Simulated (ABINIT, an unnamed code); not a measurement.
# Excitons of LiBr (Fm-3m): kernels and approximations, part 2 of 3

Aim: the absorption spectrum of LiBr (Fm-3m) with electron-hole interaction, and what each part of the kernel does.

ABINIT 10.8.3.22 (patched build) and the unnamed code; PBE and many-body steps on it, plane waves. Known limits of the many-body steps: not at the basis limit; no spin-orbit coupling; coarse k mesh; bindings not settled in the k mesh.

So far. Step 5 (Excitons): The lowest state lies at 5.951 eV, 0.945 eV under the direct gap. Step 6 (Triplet (no exchange term)): The lowest triplet lies at 5.920 eV; without spin-orbit coupling triplets are dark, so no spectrum is read.

## Step 7: Beyond Tamm-Dancoff

Level of this step: Bethe-Salpeter equation on PBE with a scissors shift, plane waves, norm-conserving pseudopotentials (ABINIT).

Contents of run.abi:

```
acell 3*1.0 Angstrom
rprim 
  0.000000000000 2.750650000000 2.750650000000
  2.750650000000 0.000000000000 2.750650000000
  2.750650000000 2.750650000000 0.000000000000
ntypat 2
znucl 3 35
natom 2
typat 1 2
xred 
  0.000000000000 0.000000000000 0.000000000000
  0.500000000000 0.500000000000 0.500000000000
pp_dirpath "pseudos"
pseudos "Li.upf, Br.upf"
ecut 33
ngkpt 4 4 4
nshiftk 1
shiftk 0 0 0
kptopt 1
chksymbreak 0
istwfk *1
occopt 1
irdwfk 1
optdriver 99
bs_calctype 1
mbpt_sciss 1.958 eV
bs_loband 3
nband 7
bs_exchange_term 1
bs_coulomb_term 11
bs_coupling 1
bs_algorithm 1
bs_freq_mesh 0 11 0.1 eV
zcut 0.15 eV
ecuteps 4
ecutwfn 16.5
inclvkb 2
irdscr 1
indata_prefix "in"
outdata_prefix "out"
tmpdata_prefix "tmp"
```

On the command line:

```console
$ abinit run.abi > log
```

Numbers of over 12 decimals in the logs are rounded to 6 here.

What it wrote:

```text
.Version 10.8.3.22 of ABINIT. v10.8.2 released Aug 2026.

 Symmetries : space group Fm -3 m (#225); Bravais cF (face-center cubic)
[... echo of the input left out ...]
== DATASET  1 ==================================================================
-   mpi_nproc: 1, omp_nthreads: -1 (-1 if OMP is not activated)

--- !DatasetInfo
iteration_state: {dtset: 1, }
dimensions: {natom: 2, nkpt: 8, mband: 7, nsppol: 1, nspinor: 1, nspden: 1, mpw: 934, }
cutoff_energies: {ecut:  16.5, pawecutdg:  -1.0, }
electrons: {nelect:   1.00000000E+01, charge:   0.00000000E+00, occopt:   1.00000000E+00, tsmear:   1.00000000E-02, }

 Exciton: Calculation of dielectric properties by solving the Bethe-Salpeter equation
 in frequency domain and reciprocal space on a transitions basis set.
 Based on a program developed by L. Reining, V. Olevano, F. Sottile,
 S. Albrecht, and G. Onida. Incorporated in ABINIT by M. Giantomassi.

.Using double precision arithmetic ; gwpc =  8

[... cell and pseudopotentials left out ...]
--------------------------------------------------------------------------------

 ==== K-mesh for the wavefunctions ====
 Number of points in the irreducible wedge :     8
[... list of points left out ...]
 Together with 48 symmetry operations and time-reversal symmetry
 yields    64 points in the full Brillouin Zone.

 ==== Q-mesh for the screening function ====
 Number of points in the irreducible wedge :     8
[... list of points left out ...]
 Together with 48 symmetry operations and time-reversal symmetry
 yields    64 points in the full Brillouin Zone.

 vcoul_init : cutoff-mode = AUXILIARY_FUNCTION
 q-points for optical limit:   1
     1)      0.000010    0.000020    0.000030
 setmesh: FFT mesh size selected  =    20x   20x   20
[...]
q = (  0.000000  0.955265  0.000000) [r.l.u.]
 q = (  0.000000  0.000000  0.955265) [r.l.u.]
 q = (  0.000000  0.827283  0.827283) [r.l.u.]
 q = (  0.827283  0.000000  0.827283) [r.l.u.]
 q = (  0.827283  0.827283  0.000000) [r.l.u.]
 Number of electrons calculated from density =    9.9947; Expected =   10.0000
 average of density, n =  0.035582
 r_s =    1.8861
 omega_plasma =   18.1959 [eV]

. Writing resonant excitonic Hamiltonian on file out_BSR; file size=   0.00 [Gb].
. Writing coupling excitonic Hamiltonian on file out_BSC; file size=   0.00 [Gb].
. Direct diagonalization of the full excitonic Hamiltonian, Matrix size= 768
. Using LAPACK sequential version to solve FHv = ev with H positive definite.
 First excitonic eigenvalue:    5.96 [eV].
 Last  excitonic eigenvalue:   12.18 [eV].

 GW  direct gap       6.90  0.00 [eV]
 EXC direct gap       5.96  0.00 [eV]
 EXC binding energy   0.93  0.00 [eV]

 Excitonic eigenvalues up to the GW energy gap [eV]
385 (  5.96  0.00)
386 (  5.97  0.00)
387 (  5.97  0.00)
388 (  6.77  0.00)
389 (  6.80  0.00)
390 (  6.81  0.00)

 Macroscopic dielectric function:
 omega [eV] <KS_RPA_nlf>  <GW_RPA_nlf>  <BSE>
   0.0000   3.1378   0.0000   2.6860   0.0000   2.9123   0.0000
   0.1000   3.1383   0.0013   2.6862   0.0006   2.9126   0.0010
   0.2000   3.1395   0.0025   2.6868   0.0012   2.9136   0.0020
[...]
0.8000   3.1652   0.0104   2.6988   0.0048   2.9339   0.0082
   0.9000   3.1725   0.0118   2.7022   0.0055   2.9397   0.0093

 Writing KS-RPA macroscopic dielectric function without local fields to file: out_RPA_NLF_MDF
 Writing GW-RPA macroscopic dielectric function without local fields to file: out_GW_NLF_MDF
 Writing EXC Macroscopic dielectric function to file: out_EXC_MDF

== END DATASET(S) ==============================================================
================================================================================

 -outvars: echo values of variables after computation  --------
           etotal      0.0000000000E+00
            nband           7
             nkpt           8
          spgroup         225
 [... the other variables as echoed above ...]

 Calculation completed.
```

On 1 MPI rank of Arm Neoverse V2, shared host.

Numbers from this step:

```
direct gap of the transition levels              : 6.896 eV
transitions in the window                        : 384
lowest state                                     : 5.96 eV
binding of the lowest state below the direct gap : 0.9360 eV
Coulomb term of one mesh cell                    : 0.8886 eV
```

The binding is 1.1 times the screened Coulomb term of one mesh cell (0.89 eV), so it is not shown settled.

The lowest state lies at 5.960 eV, 0.936 eV under the direct gap.

## Step 8: RPA with local fields (no direct term)

run.abi: that of step 7 with these lines changed.

```diff
@@ -27,8 +27,8 @@
 bs_loband 3
-nband 7
+nband 9
 bs_exchange_term 1
-bs_coulomb_term 11
-bs_coupling 1
-bs_algorithm 1
-bs_freq_mesh 0 11 0.1 eV
+bs_coulomb_term 0
+bs_coupling 0
+bs_algorithm 2
+bs_freq_mesh 0 13 0.1 eV
 zcut 0.15 eV
@@ -38,2 +38,4 @@
 irdscr 1
+bs_haydock_niter 300
+bs_haydock_tol -0.02 0
 indata_prefix "in"
```

On the command line:

```console
$ abinit run.abi > log
```

What it wrote:

```text
.Version 10.8.3.22 of ABINIT. v10.8.2 released Aug 2026.

 Symmetries : space group Fm -3 m (#225); Bravais cF (face-center cubic)
[... echo of the input left out ...]
== DATASET  1 ==================================================================
-   mpi_nproc: 1, omp_nthreads: -1 (-1 if OMP is not activated)

--- !DatasetInfo
iteration_state: {dtset: 1, }
dimensions: {natom: 2, nkpt: 8, mband: 9, nsppol: 1, nspinor: 1, nspden: 1, mpw: 934, }
cutoff_energies: {ecut:  16.5, pawecutdg:  -1.0, }
[...]
0.1000   3.6413   0.0014   3.1090   0.0007   2.9468   0.0006
   0.2000   3.6427   0.0028   3.1096   0.0014   2.9473   0.0011
[...]
0.8000   3.6712   0.0116   3.1234   0.0055   2.9588   0.0046
   0.9000   3.6795   0.0131   3.1273   0.0062   2.9621   0.0052

== END DATASET(S) ==============================================================
================================================================================

 -outvars: echo values of variables after computation  --------
           etotal      0.0000000000E+00
            nband           9
             nkpt           8
          spgroup         225
 [... the other variables as echoed above ...]

 Calculation completed.
```

Numbers from this step:

```yaml
direct_gap_of_the_transition_levels: 6.896 eV
transitions_in_the_window: 768
```

The ε₂ has structure finer than the step of the table below, so its rows give means over 0.5 eV, whole bins alone (the curve runs from 0 to 13 eV). Peaks (eV: height): BSE 8.10: 8.24, 9.60: 10.4, 11.80: 3.20; no electron-hole interaction 8.00: 8.32, 9.50: 14.2, 10.30: 5.71, 11.30: 6.99, 12.60: 6.25; Kohn-Sham, no shift 6.10: 8.85, 7.50: 13.4, 8.30: 5.58, 9.30: 6.73, 10.60: 6.38.

Mean over the three Cartesian directions of q; broadening 0.15 eV; transition window only. Limits: finite bands, cutoff and mesh; no spin-orbit coupling; coarse k mesh. Table of ε₂ by photon energy; means over each step:

```csv
photon energy (eV),BSE,no electron-hole interaction,"Kohn-Sham, no shift"
0.5,0.00286,0.00341,0.00714
1.0,0.00582,0.00698,0.0147
1.5,0.00900,0.0108,0.0234
2.0,0.0125,0.0151,0.0340
2.5,0.0166,0.0200,0.0477
3.0,0.0215,0.0259,0.0673
3.5,0.0275,0.0332,0.0986
4.0,0.0353,0.0428,0.161
4.5,0.0461,0.0559,0.423
5.0,0.0620,0.0754,1.30
5.5,0.0885,0.107,1.58
6.0,0.145,0.175,6.64
6.5,0.416,0.494,2.36
7.0,1.15,1.30,4.56
7.5,1.41,1.86,11.0
8.0,5.87,6.68,4.73
8.5,1.98,2.13,4.22
9.0,2.93,5.22,5.07
9.5,7.87,10.8,5.34
10.0,4.24,4.55,3.43
10.5,2.72,4.13,4.80
11.0,2.65,5.25,5.61
11.5,2.65,5.20,2.65
12.0,2.43,3.29,0.685
12.5,1.78,5.04,0.378
```

## Step 9: Dielectric constant by perturbation theory

This step: unnamed code; DFT, PBE, linear response to an electric field, plane waves, PAW.

ε∞ sets how strongly the crystal screens. Perturbation theory gives it with local fields and without a sum over empty bands.

Contents of input.yaml:

```yaml
crystal:
  lattice:
    - [0.0, 2.75065, 2.75065]
    - [2.75065, 0.0, 2.75065]
    - [2.75065, 2.75065, 0.0]
  atoms:
    - { symbol: Li, position: [0.0, 0.0, 0.0] }
    - { symbol: Br, position: [0.5, 0.5, 0.5] }
kpoints:
  mp_grid: { grid: [6, 6, 6] }
hamiltonian:
  xc: pbe
scf:
  occupations: { method: fixed }
dielectric: {}
```

On the command line:

```console
$ dft run input.yaml --threads 1 --pin off --max-ram 1382MiB --backend cpu --events-out ev --progress --plain --runs-dir out
```

What it wrote:

```text
Engine: dft, aarch64-unknown-linux-gnu
Pseudopotentials: kind: paw
Pseudopotential: Li, paw, valence charge 3, recommended cutoff 420 eV (normal), Li.paw
Pseudopotential: Br, paw, valence charge 7, recommended cutoff 420 eV (normal), Br.paw
Functional definition: PBE
  parameter kappa = 0.804
  parameter beta = 0.066725
  exchange = pbe_x(kappa = kappa, mu = beta*pi^2/3)
  correlation = pbe_c(beta = beta)
[...]
site 0:
         1.23943   -0.00000    0.00000
         0.00000    1.23943    0.00000
        -0.00000    0.00000    1.23943
    site 1:
        -1.23943    0.00000   -0.00000
        -0.00000   -1.23943   -0.00000
         0.00000   -0.00000   -1.23943
  Z* charge neutrality: 4.498e-4 e pre-enforcement
  solved inside a basis spanned on kpoints, on 6×6×6 k-points, its susceptibility summed on 10×10×10: ε∞ is read to err by 7.8e-3, Z* by 7.7e-3 e (field_mesh: kpoints solves on kpoints); Z* is corrected for what the basis lacks
[key lines of the parts left out:]
SCF converged after 6 iterations
Free energy (F): -2990.959037 eV
Fermi energy:    2.040127 eV
```

Run time: 8.8 s. Hardware: 1 thread; peak memory 0.32 GiB.

The field response gives a mean ε∞ of 3.42, which the model screening below takes as its input.

## Step 10: Model screening

This step: ABINIT 10.8.3.22 (patched build); Bethe-Salpeter equation on PBE with a scissors shift, plane waves, norm-conserving pseudopotentials.

run.abi: that of step 8 with these lines changed.

```diff
@@ -29,3 +29,3 @@
 bs_exchange_term 1
-bs_coulomb_term 0
+bs_coulomb_term 21
 bs_coupling 0
@@ -37,3 +37,4 @@
 inclvkb 2
-irdscr 1
+mdf_epsinf 3.42
+irdden 1
 bs_haydock_niter 300
```

On the command line:

```console
$ abinit run.abi > log
```

What it wrote:

```text
.Version 10.8.3.22 of ABINIT. v10.8.2 released Aug 2026.

 Symmetries : space group Fm -3 m (#225); Bravais cF (face-center cubic)
[... echo of the input left out ...]
== DATASET  1 ==================================================================
-   mpi_nproc: 1, omp_nthreads: -1 (-1 if OMP is not activated)

--- !DatasetInfo
iteration_state: {dtset: 1, }
dimensions: {natom: 2, nkpt: 8, mband: 9, nsppol: 1, nspinor: 1, nspden: 1, mpw: 934, }
cutoff_energies: {ecut:  16.5, pawecutdg:  -1.0, }
[...]
0.1000   3.6413   0.0014   3.1090   0.0007   3.3852   0.0011
   0.2000   3.6427   0.0028   3.1096   0.0014   3.3862   0.0021
[...]
0.8000   3.6712   0.0116   3.1234   0.0055   3.4078   0.0087
   0.9000   3.6795   0.0131   3.1273   0.0062   3.4140   0.0099

== END DATASET(S) ==============================================================
================================================================================

 -outvars: echo values of variables after computation  --------
           etotal      0.0000000000E+00
            nband           9
             nkpt           8
          spgroup         225
 [... the other variables as echoed above ...]

 Calculation completed.
```

Hardware: 1 MPI rank.

Numbers from this step:

```
direct gap of the transition levels : 6.896 eV
transitions in the window           : 768
Coulomb term of one mesh cell       : 0.8618 eV
```

## Step 11: Empty states on the mesh, 6×6×6 mesh, 19 bands

This step: DFT, PBE, plane waves, norm-conserving pseudopotentials.

Contents of run.abi:

```
acell 3*1.0 Angstrom
rprim 
  0.000000000000 2.750650000000 2.750650000000
  2.750650000000 0.000000000000 2.750650000000
  2.750650000000 2.750650000000 0.000000000000
ntypat 2
znucl 3 35
natom 2
typat 1 2
xred 
  0.000000000000 0.000000000000 0.000000000000
  0.500000000000 0.500000000000 0.500000000000
pp_dirpath "pseudos"
pseudos "Li.upf, Br.upf"
ecut 33
ngkpt 6 6 6
nshiftk 1
shiftk 0.11 0.21 0.31
kptopt 3
chksymbreak 0
iscf -2
irdden 1
istwfk *1
nband 19
nbdbuf 4
tolwfr 1e-09
nstep 60
prtvol 0
indata_prefix "in"
outdata_prefix "out"
tmpdata_prefix "tmp"
```

On the command line:

```console
$ abinit run.abi > log
```

What it wrote:

```text
.Version 10.8.3.22 of ABINIT. v10.8.2 released Aug 2026.

 Symmetries : space group Fm -3 m (#225); Bravais cF (face-center cubic)
[... echo of the input left out ...]
== DATASET  1 ==================================================================
-   mpi_nproc: 1, omp_nthreads: -1 (-1 if OMP is not activated)

--- !DatasetInfo
iteration_state: {dtset: 1, }
dimensions: {natom: 2, nkpt: 216, mband: 19, nsppol: 1, nspinor: 1, nspden: 1, mpw: 2596, }
cutoff_energies: {ecut:  33.0, pawecutdg:  -1.0, }
[...]
-1.60725   -0.47052    0.02018    0.02211    0.02267    0.20733    0.40407    0.40918
   0.41006    0.45345    0.47139    0.47628    0.51511    0.53143    0.54243    0.84033
   1.07280    1.07645    1.10069
 prteigrs : prtvol=0 or 1, do not print more k-points.

== END DATASET(S) ==============================================================
================================================================================

 -outvars: echo values of variables after computation  --------
            nband          19
             nkpt         216
          spgroup         225
 [... the other variables as echoed above ...]

 Calculation completed.
```

This step gave:

```yaml
gap: 5.025 eV
k_of_the_valence_top: 0.0183, 0.035, 0.0517
k_of_the_conduction_bottom: 0.0183, 0.035, 0.0517
least_direct_gap: 5.025 eV
k_points_computed: 216
lowest_point_of_the_top_converged_band_above_the_valence_top: 14.14 eV
```

On this mesh the gap is 5.025 eV.

## Step 12: Denser, shifted k mesh (6×6×6)

This step: Bethe-Salpeter equation on PBE with a scissors shift, plane waves, norm-conserving pseudopotentials.

run.abi: that of step 11 with these lines changed.

```diff
@@ -20,10 +20,23 @@
 chksymbreak 0
-iscf -2
+istwfk *1
+occopt 1
+irdwfk 1
+optdriver 99
+bs_calctype 1
+mbpt_sciss 1.958 eV
+bs_loband 3
+nband 9
+bs_exchange_term 1
+bs_coulomb_term 21
+bs_coupling 0
+bs_algorithm 2
+bs_freq_mesh 0 13 0.1 eV
+zcut 0.15 eV
+ecuteps 3
+ecutwfn 16.5
+inclvkb 2
+mdf_epsinf 3.42
 irdden 1
-istwfk *1
-nband 19
-nbdbuf 4
-tolwfr 1e-09
-nstep 60
-prtvol 0
+bs_haydock_niter 300
+bs_haydock_tol -0.02 0
 indata_prefix "in"
```

On the command line:

```console
$ abinit run.abi > log
```

What it wrote:

```text
.Version 10.8.3.22 of ABINIT. v10.8.2 released Aug 2026.

 Symmetries : space group Fm -3 m (#225); Bravais cF (face-center cubic)
[... echo of the input left out ...]
== DATASET  1 ==================================================================
-   mpi_nproc: 1, omp_nthreads: -1 (-1 if OMP is not activated)

--- !DatasetInfo
iteration_state: {dtset: 1, }
dimensions: {natom: 2, nkpt: 216, mband: 9, nsppol: 1, nspinor: 1, nspden: 1, mpw: 917, }
cutoff_energies: {ecut:  16.5, pawecutdg:  -1.0, }
[...]
0.1000   3.4559   0.0012   2.9755   0.0006   3.3058   0.0010
   0.2000   3.4571   0.0024   2.9761   0.0012   3.3068   0.0020
[...]
0.8000   3.4814   0.0098   2.9882   0.0049   3.3271   0.0082
   0.9000   3.4883   0.0111   2.9916   0.0055   3.3330   0.0093

== END DATASET(S) ==============================================================
================================================================================

 -outvars: echo values of variables after computation  --------
           etotal      0.0000000000E+00
            nband           9
             nkpt         216
          spgroup         225
 [... the other variables as echoed above ...]

 Calculation completed.
```

Numbers from this step:

* direct gap of the transition levels: 6.983 eV
* transitions in the window: 2592
* Coulomb term of one mesh cell: 0.5746 eV

## Step 13: Empty states on the mesh, 8×8×8 mesh, 19 bands

This step: DFT, PBE, plane waves, norm-conserving pseudopotentials.

Contents of run.abi:

```
acell 3*1.0 Angstrom
rprim 
  0.000000000000 2.750650000000 2.750650000000
  2.750650000000 0.000000000000 2.750650000000
  2.750650000000 2.750650000000 0.000000000000
ntypat 2
znucl 3 35
natom 2
typat 1 2
xred 
  0.000000000000 0.000000000000 0.000000000000
  0.500000000000 0.500000000000 0.500000000000
pp_dirpath "pseudos"
pseudos "Li.upf, Br.upf"
ecut 33
ngkpt 8 8 8
nshiftk 1
shiftk 0.11 0.21 0.31
kptopt 3
chksymbreak 0
iscf -2
irdden 1
istwfk *1
nband 19
nbdbuf 4
tolwfr 1e-09
nstep 60
prtvol 0
indata_prefix "in"
outdata_prefix "out"
tmpdata_prefix "tmp"
```

On the command line:

```console
$ abinit run.abi > log
```

What it wrote:

```text
.Version 10.8.3.22 of ABINIT. v10.8.2 released Aug 2026.

 Symmetries : space group Fm -3 m (#225); Bravais cF (face-center cubic)
[... echo of the input left out ...]
== DATASET  1 ==================================================================
-   mpi_nproc: 1, omp_nthreads: -1 (-1 if OMP is not activated)

--- !DatasetInfo
iteration_state: {dtset: 1, }
dimensions: {natom: 2, nkpt: 512, mband: 19, nsppol: 1, nspinor: 1, nspden: 1, mpw: 2618, }
cutoff_energies: {ecut:  33.0, pawecutdg:  -1.0, }
[...]
-1.60726   -0.47066    0.02132    0.02242    0.02274    0.20602    0.40629    0.40929
   0.40976    0.46021    0.47195    0.47491    0.51260    0.52343    0.53943    0.84064
   1.08336    1.08527    1.10162
 prteigrs : prtvol=0 or 1, do not print more k-points.

== END DATASET(S) ==============================================================
================================================================================

 -outvars: echo values of variables after computation  --------
            nband          19
             nkpt         512
          spgroup         225
 [... the other variables as echoed above ...]

 Calculation completed.
```

This step gave:

```yaml
gap: 4.986 eV
k_of_the_valence_top: -0.1112, -0.0987, -0.2112
k_of_the_conduction_bottom: 0.0138, 0.0263, 0.0388
least_direct_gap: 4.987 eV
k_points_computed: 512
lowest_point_of_the_top_converged_band_above_the_valence_top: 14.06 eV
```

On this mesh the gap is 4.986 eV.

## Step 14: Denser, shifted k mesh (8×8×8)

This step: Bethe-Salpeter equation on PBE with a scissors shift, plane waves, norm-conserving pseudopotentials.

run.abi: that of step 13 with these lines changed.

```diff
@@ -20,10 +20,23 @@
 chksymbreak 0
-iscf -2
+istwfk *1
+occopt 1
+irdwfk 1
+optdriver 99
+bs_calctype 1
+mbpt_sciss 1.958 eV
+bs_loband 3
+nband 9
+bs_exchange_term 1
+bs_coulomb_term 21
+bs_coupling 0
+bs_algorithm 2
+bs_freq_mesh 0 13 0.1 eV
+zcut 0.15 eV
+ecuteps 3
+ecutwfn 16.5
+inclvkb 2
+mdf_epsinf 3.42
 irdden 1
-istwfk *1
-nband 19
-nbdbuf 4
-tolwfr 1e-09
-nstep 60
-prtvol 0
+bs_haydock_niter 300
+bs_haydock_tol -0.02 0
 indata_prefix "in"
```

On the command line:

```console
$ abinit run.abi > log
```

What it wrote:

```text
.Version 10.8.3.22 of ABINIT. v10.8.2 released Aug 2026.

 Symmetries : space group Fm -3 m (#225); Bravais cF (face-center cubic)
[... echo of the input left out ...]
== DATASET  1 ==================================================================
-   mpi_nproc: 1, omp_nthreads: -1 (-1 if OMP is not activated)

--- !DatasetInfo
iteration_state: {dtset: 1, }
dimensions: {natom: 2, nkpt: 512, mband: 9, nsppol: 1, nspinor: 1, nspden: 1, mpw: 922, }
cutoff_energies: {ecut:  16.5, pawecutdg:  -1.0, }
[...]
0.1000   3.4477   0.0012   2.9697   0.0006   3.2979   0.0010
   0.2000   3.4489   0.0024   2.9703   0.0012   3.2989   0.0020
[...]
0.8000   3.4729   0.0097   2.9823   0.0048   3.3190   0.0081
   0.9000   3.4797   0.0110   2.9857   0.0055   3.3248   0.0092

== END DATASET(S) ==============================================================
================================================================================

 -outvars: echo values of variables after computation  --------
           etotal      0.0000000000E+00
            nband           9
             nkpt         512
          spgroup         225
 [... the other variables as echoed above ...]

 Calculation completed.
```

This step gave:

```yaml
direct_gap_of_the_transition_levels: 6.945 eV
transitions_in_the_window: 6144
coulomb_term_of_one_mesh_cell: 0.4309 eV
```

(Continued in part 3 of 3.)

[Paths, hosts, dates, memory and timing lines, banners, echoed tables and standing remarks are left out of the program output.]

[Logs are printed without paths, hosts, clocks, repeated set-up lines and the standing remarks that a program may print on its own settings, such as how far it seeks lower states.]

[Runs of the session that timed out or met a known fault of the program may be left out.]

[Hosts, paths, dates, database ids (printed as entryN), source tags and the programs' standing remarks are cut or masked in the printed files.]

[G0W0 gaps are taken among the corrected bands and points alone; a level outside them can change the order at an edge.]

[Where the unnamed code stands beside ABINIT at settings called matched, ABINIT's density can come from a denser mesh and the files from another edition; pairs whose starting gaps differed by over 0.03 eV were left out, so agreement reads better than it is.]
